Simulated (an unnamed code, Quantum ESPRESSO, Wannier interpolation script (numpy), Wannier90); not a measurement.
# Do two codes agree on the Hall response of Fe?, part 2 of 2

The same cell of Fe goes through two programs. Which numbers are robust?

unnamed code, and Quantum ESPRESSO with Wannier90; PBEsol, plane waves, spinors with spin–orbit coupling; Wannier interpolation.

So far. Step 4 (Berry-phase sums): On the meshes from coarse to fine the spin Hall component z:xy at 300 K reads 74, 66 and 85 (hbar/e) S/cm. The last step changes it by about 22 %, so the sum is not converged. Step 5 (The state with spin–orbit coupling, Quantum ESPRESSO): The run ends ferromagnetic, in the typed pattern.

The database entry behind the starting cell differs from later determinations by our own check (an axis about 0.7 % long against later determinations), so it need not match the best structure at ambient conditions.

## 6. States on the Wannier mesh

Level of this step: PBEsol plane-wave DFT on spinors with spin-orbit coupling, PseudoDojo norm-conserving fully relativistic potentials (Quantum ESPRESSO).

This interface needs every point of a uniform mesh, without symmetry, and many empty states for the outer window.

nscf.in reads:

```
&control
  calculation = 'nscf', prefix = 'w', outdir = './tmp', pseudo_dir = './pseudo', verbosity = 'low'
/
&system
  ibrav = 0, nat = 1, ntyp = 1
  ecutwfc = 77
  occupations = 'smearing', smearing = 'fd', degauss = 0.003675
  nbnd = 46
  noncolin = .true., lspinorb = .true.
  starting_magnetization(1) = 0.262, angle1(1) = 0.0000, angle2(1) = 0.0000
  nosym = .true., noinv = .true.
/
&electrons
  conv_thr = 1e-09, mixing_beta = 0.4, mixing_mode = 'plain', electron_maxstep = 100, diago_full_acc = .true.
/
CELL_PARAMETERS angstrom
 -1.44300000 1.44300000 1.44300000
 1.44300000 -1.44300000 1.44300000
 1.44300000 1.44300000 -1.44300000
ATOMIC_SPECIES
 Fe 1.0 Fe.upf
ATOMIC_POSITIONS crystal
 Fe 0.00000000 0.00000000 0.00000000
K_POINTS crystal
343
 0.0000000000 0.0000000000 0.0000000000 0.00291545
 0.0000000000 0.0000000000 0.1428571429 0.00291545
 0.0000000000 0.0000000000 0.2857142857 0.00291545
 ... (the rest of the uniform mesh)
```

Launch:

```bash
$ OMP_NUM_THREADS=1 mpirun -n 2 pw.x -nk 2 -in nscf.in > nscf.out
```

What it wrote:

```text
[excerpt: banner, timings and solver notes left out]
[banner, memory and clock lines left out]
     bravais-lattice index     =            0
     lattice parameter (alat)  =       4.7231  a.u.
     unit-cell volume          =      81.1065 (a.u.)^3
     number of atoms/cell      =            1
     number of atomic types    =            1
     number of electrons       =        16.00
     number of Kohn-Sham states=           46
     kinetic-energy cutoff     =      77.0000  Ry
     charge density cutoff     =     308.0000  Ry
[...]
./tmp/w.save/charge-density
     Starting wfcs are   20 randomized atomic wfcs +   26 random wfcs
     Band Structure Calculation
     c_bands:  1 eigenvalues not converged
     c_bands:  1 eigenvalues not converged
     End of band structure calculation
     Number of k-points >= 100: set verbosity='high' to print the bands.
     the Fermi energy is    17.1298 ev
     (compare with:    17.1100 eV, computed in scf)
     XML data file, pseudopotentials, collected wavefunctions
```

## 7. Overlaps, projections and spin matrices

Overlaps between neighbouring points give spreads and the position operator; the spin matrices serve the spin current.

pw2wan.in reads:

```
&inputpp
  outdir = './tmp', prefix = 'w', seedname = 'w'
  write_mmn = .true., write_amn = .true., write_spn = .true., spn_formatted = .true.
/
```

Launch:

```bash
$ OMP_NUM_THREADS=1 mpirun -n 2 pw2wannier90.x -in pw2wan.in > pw2wannier90.out
```

What it wrote:

```text
[excerpt: banner, timings and solver notes left out]
[banner, memory and clock lines left out]
     Reading nscf_save data
     ./tmp/w.save/
     IMPORTANT: XC functional enforced from input :
     Exchange-correlation= PBESOL
                           (   1   4  10   8   0   0   0)
     Any further DFT definition will be discarded
     Please, verify this is what you really want
     Reading collected, re-writing distributed wavefunctions
      Spin CASE ( non-collinear )
  Wannier mode is: standalone
  -----------------
  *** Reading nnkp
  -----------------
[...]
0.000000    0.000000    0.000000  0  1  1    1.000000
    0.000000    0.000000    0.000000  1  1  1    1.000000
[... cut ...]
  AMN calculated
  ---------------
  *** Compute  M
  ---------------
  Number of local k points =      343
     341     342     343
  MMN calculated
  ------------------
  *** Compute  Spin
  ------------------
  Number of local k points =      343
     341     342     343
  SPIN calculated
  *** Orbital terms are not computed
  *** SHC terms are not computed
  ----------------
  *** Write bands
  ----------------
  *** Plot info is not printed
  *** Parity info is not printed
  ------------
  *** Stop pp
  ------------
     Internal routines:
     Internal routines:
```

## 8. Wannier90

The subspace is chosen for smoothness across the zone with the frozen states kept; with no localisation steps the functions are the projections of the trial orbitals on that subspace.

w.win reads:

```
num_wann = 18
num_bands = 38
exclude_bands = 1-8
dis_win_max = 67.1
dis_froz_max = 20.11
dis_num_iter = 100
dis_conv_tol = 1e-7
dis_mix_ratio = 0.8
num_iter = 0
conv_tol = 1e-6
conv_window = 4
num_print_cycles = 50
guiding_centres = true
spinors = true
spn_formatted = true
write_u_matrices = true
begin projections
f=0.000000,0.000000,0.000000:s;p;d
end projections
begin unit_cell_cart
ang
 -1.44300000 1.44300000 1.44300000
 1.44300000 -1.44300000 1.44300000
 1.44300000 1.44300000 -1.44300000
end unit_cell_cart
begin atoms_frac
Fe 0.00000000 0.00000000 0.00000000
end atoms_frac
mp_grid = 7 7 7
begin kpoints
 0.0000000000 0.0000000000 0.0000000000
 0.0000000000 0.0000000000 0.1428571429
 0.0000000000 0.0000000000 0.2857142857
 ... (the rest of the uniform mesh)
end kpoints
```

Launch:

```bash
$ OMP_NUM_THREADS=1 mpirun -n 2 wannier90.x w > wannier90.out
```

What it wrote:

```text
[excerpt: banners, tables of k-points and intermediate centres left out]
                                    SYSTEM
                                    ------
                              Lattice Vectors (Ang)
                    a_1    -1.443000   1.443000   1.443000
                    a_2     1.443000  -1.443000   1.443000
                    a_3     1.443000   1.443000  -1.443000
                   Unit Cell Volume:      12.01874  (Ang^3)
                        Reciprocal-Space Vectors (Ang^-1)
                    b_1     0.000000   2.177126   2.177126
[...]
 All done: wannier90 exiting
```

Numbers from this step:

```
gauge-invariant spread : 10.07 Å²
diagonal spread        : 6.24e-5 Å²
off-diagonal spread    : 8.276 Å²
total spread           : 18.35 Å²
```

Interpolated by postw90 (geninterp) along a path through the zone, the model misses the run's bands near the Fermi energy by 6.5 meV r.m.s. (52 meV at most).

## 9. Berry-phase sums

The same sums are made on Wannier90's model.

A script takes Wannier90's subspace and gauge as they are, with no iterations of its own, and reads the exact spin matrices. Pairs of states closer than 0.02 eV are damped in the spin and orbital sums (the key broadening serves the optics alone). Meshes are rounded to multiples of the Wannier mesh, and the results are averaged over the point group, which imposes its zeros and equalities. The key l_leaves_out drops the listed p shells from the orbital operator. Vectors are given as (σ_yz, σ_zx, σ_xy). The axis is that of the majority spin, which the programs print as a positive magnetization (up less down electrons); the magnetic moment of electrons points against their spin, so papers that count along it give the other sign.

berry.in reads:

```
seed = w
model = wannier90
reduce_mesh = true
fermi_energy = 17.10999
temperature = 300
threads = 2
electrons = 8
moments = 0.000 0.000 2.328
meshes = 35 35 35  70 70 70  105 105 105
outer_window = 8.75 67.1
frozen_window = 8.75 20.11
l_leaves_out = 2  # p shells of the metals
broadening = 0.1
plane = -0.5 -0.0 -0.5  1 0 0  0 0 1
plane_points = 61
node_window = 0.2
node_mesh = 14
```

Launch:

```bash
$ python berry.py berry.in
```

What it wrote:

```text
Wannier interpolation of Berry-phase quantities

 bands 38, functions 18, k-points 343 (7 7 7), neighbours 12
 states in the outer window: 30 to 37; frozen: 10 to 12
 subspace: Omega_I = 10.0749 A^2 [...]; least singular value of the projections 2.42e-01; [...]; share on the trial orbitals 0.9846
 total spread 18.3508 A^2
   n      centre (A)                     spread (A^2)
   1    0.0000    0.0000    0.0000     1.6202
   2    0.0000    0.0000    0.0000     1.6635
   3    0.0000    0.0000    0.0000     1.5865
   4    0.0000    0.0000    0.0000     1.6224
   5    0.0000    0.0000    0.0000     1.5862
   6    0.0000    0.0000    0.0000     1.6224
[...]
sums are averaged over 16 operations of the point group (8 with time reversal)
 Fermi level of the model for 8 electrons at 300 K: 17.1031 eV (-7 meV from the typed one)
 model ready after 6 s

 anomalous Hall conductivity at the Fermi level (S/cm)
   mesh            T = 0: yz          zx          xy    |  T: yz          zx          xy       seconds   points summed
   35   35   35          0.0         0.0      -807.0  |         0.0         0.0      -772.0       9.7     42875
   70   70   70          0.0         0.0      -854.1  |         0.0         0.0      -774.5       7.9     34986
  105  105  105          0.0         0.0      -809.6  |         0.0         0.0      -750.1      22.1     98784
 mesh 35 35 35: spin Hall z:xy x:yz y:zx      84.4     581.0     560.8; orbital    2004.9    2040.3    2016.6; Nernst   0.000   0.000  -0.490
 mesh 70 70 70: spin Hall z:xy x:yz y:zx      63.3     516.1     516.4; orbital    2029.0    2050.1    2044.7; Nernst   0.000   0.000  -0.981
 mesh 105 105 105: spin Hall z:xy x:yz y:zx      89.1     687.8     705.5; orbital    2026.6    2045.9    2037.3; Nernst   0.000   0.000  -0.829
 largest part removed by the averaging on the shifted mesh 35 35 35 (noise of model and mesh): ahc 25, shc 191, ohc 22

 at the Fermi level, T = 300 K: states below 8.000, density of states 1.122 /eV a cell
 anomalous Nernst conductivity yz zx xy (A/(m K)):     0.000     0.000    -0.829
 plasma energies xx yy zz (eV):    6.202    6.202    6.178
 spin moment of the model (muB):    0.000    0.000    2.308
 orbital moment about the atoms (muB):   0.0000   0.0000   0.0607
 spin Hall conductivity ((hbar/e) S/cm); rows current, columns field
   x         0.0        0.0        0.0
             0.0        0.0      687.8
             0.0     -705.5        0.0
   y         0.0        0.0     -687.8
             0.0        0.0        0.0
           705.5        0.0        0.0
   z         0.0       89.1        0.0
           -89.1        0.0        0.0
             0.0        0.0        0.0
 orbital (atom-centred) Hall conductivity ((hbar/e) S/cm); rows current, columns field
   x         0.0        0.0        0.0
             0.0        0.0     2045.9
             0.0    -2037.3        0.0
   y         0.0        0.0    -2045.9
             0.0        0.0        0.0
          2037.3        0.0        0.0
   z         0.0     2026.6        0.0
         -2026.6        0.0        0.0
             0.0        0.0        0.0
[...]
curvature map on 61 x 61 points: largest |Omega| x y z (A^2)       25.3       25.3       17.6

 touching points of neighbouring bands within 0.2 eV: 33 found (3 s; the search isn't exhaustive)
    k (fractional)              lower band  E-EF (eV)  Chern number
  -0.1595   0.1595   0.1786        8      -0.057 line or unresolved
   0.1595  -0.1595   0.1786        8      -0.057 line or unresolved
  -0.1225   0.1225  -0.1127        8      -0.095 line or unresolved
   0.1225  -0.1225  -0.1127        8      -0.095 line or unresolved
   0.0871  -0.0871   0.0938        8      -0.096 line or unresolved
  -0.0871   0.0871   0.0938        8      -0.096 line or unresolved
   0.0741  -0.0741  -0.0735        8      -0.093 line or unresolved
  -0.0741   0.0741  -0.0735        8      -0.093 line or unresolved
   0.0844  -0.0844   0.0906        8      -0.095 line or unresolved
  -0.1629   0.1629   0.1886        8      -0.055 line or unresolved
   0.1629  -0.1629   0.1886        8      -0.055 line or unresolved
   0.2120  -0.2120  -0.4020        7      -0.113 line or unresolved
  -0.2120   0.2120  -0.4020        7      -0.113 line or unresolved
  -0.2446   0.2446  -0.4890        7       0.160 line or unresolved
   0.2446  -0.2446  -0.4890        7       0.160 line or unresolved
  -0.1801   0.1801   0.1602        8      -0.056 line or unresolved
   0.1801  -0.1801   0.1602        8      -0.056 line or unresolved
  -0.4728  -0.4728   0.4728        6       0.024       +1
   0.0355   0.0355  -0.0355        9      -0.052       -1
   0.2442  -0.2442  -0.4846        7       0.156 line or unresolved
  -0.2442   0.2442  -0.4846        7       0.156 line or unresolved
   0.0765  -0.0765   0.0742        8      -0.093 line or unresolved
  -0.4339   0.4339   0.2299        7       0.030 line or unresolved
   0.4339  -0.4339   0.2299        7       0.030 line or unresolved
  -0.4256   0.4256  -0.2259        7      -0.003 line or unresolved
   0.4256  -0.4256  -0.2259        7      -0.003 line or unresolved
   0.4521  -0.4521   0.2371        7       0.092 line or unresolved
  -0.4521   0.4521   0.2371        7       0.092 line or unresolved
   0.2258  -0.2263  -0.4256        7      -0.002 line or unresolved
  -0.2263   0.2258  -0.4256        7      -0.002 line or unresolved
   0.2352  -0.2352   0.4468        7       0.075 line or unresolved
  -0.2352   0.2352   0.4468        7       0.075 line or unresolved
  -0.0355  -0.0355   0.0355        9      -0.052       +1

 done after 51 s
```

The job ended after 52 s (2 threads; peak memory 0.5 GiB; 95 s of CPU time).

The model follows the run's bands within 1.5 eV of the Fermi energy to 6.5 meV r.m.s. and 52 meV at worst, inside the 50 and 400 meV that were set as limits.

On the meshes from coarse to fine the Hall conductivity along the spin axis at 300 K reads -772, -775 and -750 S/cm. The last step changes it by about 3 %.

On the meshes from coarse to fine the spin Hall component z:xy at 300 K reads 84, 63 and 89 (hbar/e) S/cm. The last step changes it by about 29 %, so the sum is not converged.

## 10. Side by side

Potentials: norm-conserving in the unnamed code, norm-conserving in Quantum ESPRESSO (the same PseudoDojo files). Cutoffs 980 and 1047.6 eV, self-consistent meshes 10×10×10 and 10×10×10, smearing 0.05 and 0.05 eV.

```
                                              quantity   unnamed  Quantum ESPRESSO
          Hall conductivity along the spin axis (S/cm)      -756              -750
                spin Hall conductivity ((hbar/e) S/cm)        85                89
miss along the path near the Fermi energy, r.m.s. (eV)  0.006997            0.0065
```

The runs together. Table of anomalous Hall conductivity by shift of the Fermi energy, zero at the neutral filling:

```
shift of the Fermi energy (eV)  unnamed (S/cm)  Quantum ESPRESSO (S/cm)
                         -1.50            243                      237
                         -1.35            541                      548
                         -1.20           -441                     -471
                         -1.05          -1292                    -1098
                         -0.95          -1596                    -1404
                         -0.80            398                      335
                         -0.65            255                      316
                         -0.50           74.9                     28.1
                         -0.35           -391                     -390
                         -0.20           -582                     -554
                         -0.05           -838                     -803
                          0.00           -756                     -750
                          0.05           -730                     -695
                          0.20          -5264                     -603
                          0.35          -1057                     -427
                          0.50           -385                     -410
                          0.65           -390                     -386
                          0.80           -372                     -369
                          0.95           -363                     -362
                          1.05           -352                     -351
                          1.20           -394                     -399
                          1.35           -408                     -413
                          1.50           -450                     -452
```

## 11. Size in conductance quanta

The volume an atom is 12.02 Å³, and its cube root, d = 2.29 Å, serves as a length scale. One conductance quantum over that length gives (e²/h)/d = 3.874×10⁻⁵ S / 2.29×10⁻⁸ cm = 1692 S/cm. The computed -750 S/cm is -0.44 of that. For a sample with a resistivity of 50 μΩ cm (σ = 2×10⁴ S/cm, a value assumed for the example) the Hall angle would be -750/20000 = -3.8 %.

## 12. Results

* Hall conductivity along the spin axis, the unnamed code: -756 S/cm
* Hall conductivity along the spin axis, Quantum ESPRESSO: -750 S/cm
* spin Hall conductivity, the unnamed code: 85 (hbar/e) S/cm
* spin Hall conductivity, Quantum ESPRESSO: 89 (hbar/e) S/cm

**Reading.** The Hall conductivities, -756 and -750, differ by 0.79 % of the larger, which lies inside the last mesh step of the sums (90), so no difference between the programs is shown. The spin Hall conductivities, 85 and 89, differ by 4.5 % of the larger, which lies inside the last mesh step of the sums (26), so no difference between the programs is shown. In doubt for the unnamed code: the Hall value (not converged in the mesh) and the spin Hall value (not converged in the mesh; on the coarsest mesh the averaging over the point group removed a part that isn't small against it). A shift of the Fermi energy by ±0.1 eV moves the largest component of the unnamed-code model between -849 and -730 S/cm. Narrow spikes in the scan can be artefacts of the mesh. In doubt for Quantum ESPRESSO: the spin Hall value (not converged in the mesh; on the coarsest mesh the averaging over the point group removed a part that isn't small against it). Over the scan the two curves (xy) lie furthest apart at a shift of 0.25 eV (-9548 against -360), which is 96 % of the larger curve's peak. Both models are summed by one script on like meshes, so this tests the states and the Wannier functions, not the sum. The spin operators differ too: projected for the unnamed code, exact for Quantum ESPRESSO. postw90, at 0 K, on coarse meshes and at the typed Fermi energy, gives a Hall vector of (-1, -1, -583) S/cm on 21×21×21 and a spin Hall component z:xy of 59.8 on 21×21×21; sums at 0 K on such meshes scatter, so these are rough checks. The self-consistent runs give net moments of 2.26 and 2.26 μB a cell. In the results only the spin Hall component with the spin along the moments is given; where spin–orbit splittings are small, it also hangs on the damping of close pairs (0.02 eV here). Only the intrinsic part is computed; wherever there are carriers, scattering adds side-jump and skew parts of either sign. The typed magnetic state was kept.

Computed beside measured (counted along the magnetisation):

```
             run  computed (S/cm)  measured  ratio
         unnamed              756      1032   0.73
Quantum ESPRESSO              750      1032   0.73
```

**Verdict.** The last run gives 0.73 of the measured value, the right size but not more. The cited paper computes 753 S/cm itself, close to the value here, so the miss is not peculiar to this run. The direction of the moments in the measurement isn't matched here. Measured values hold side-jump and skew-scattering parts, disorder and temperature, and differ between samples; the intrinsic part is sensitive to where the functional puts states near the Fermi energy.

[Logs and program files are shortened in this print: banners, set-up blocks, solver, clock and traceback lines can be left out without a mark of their own.]

[Logs are printed without paths, hosts, clocks, repeated set-up lines and the standing remarks that a program may print on its own settings, such as how far it seeks lower states.]

[Hosts, paths, dates, database ids (printed as entryN), source tags and the programs' standing remarks are cut or masked in the printed files.]

[Where a cell is said to come from a database of computed structures, the database is the Materials Project.]

[Lattice constants of own cells that a recipe calls measured were typed without a cited source.]

[This study's Quantum ESPRESSO runs used version 7.5.]
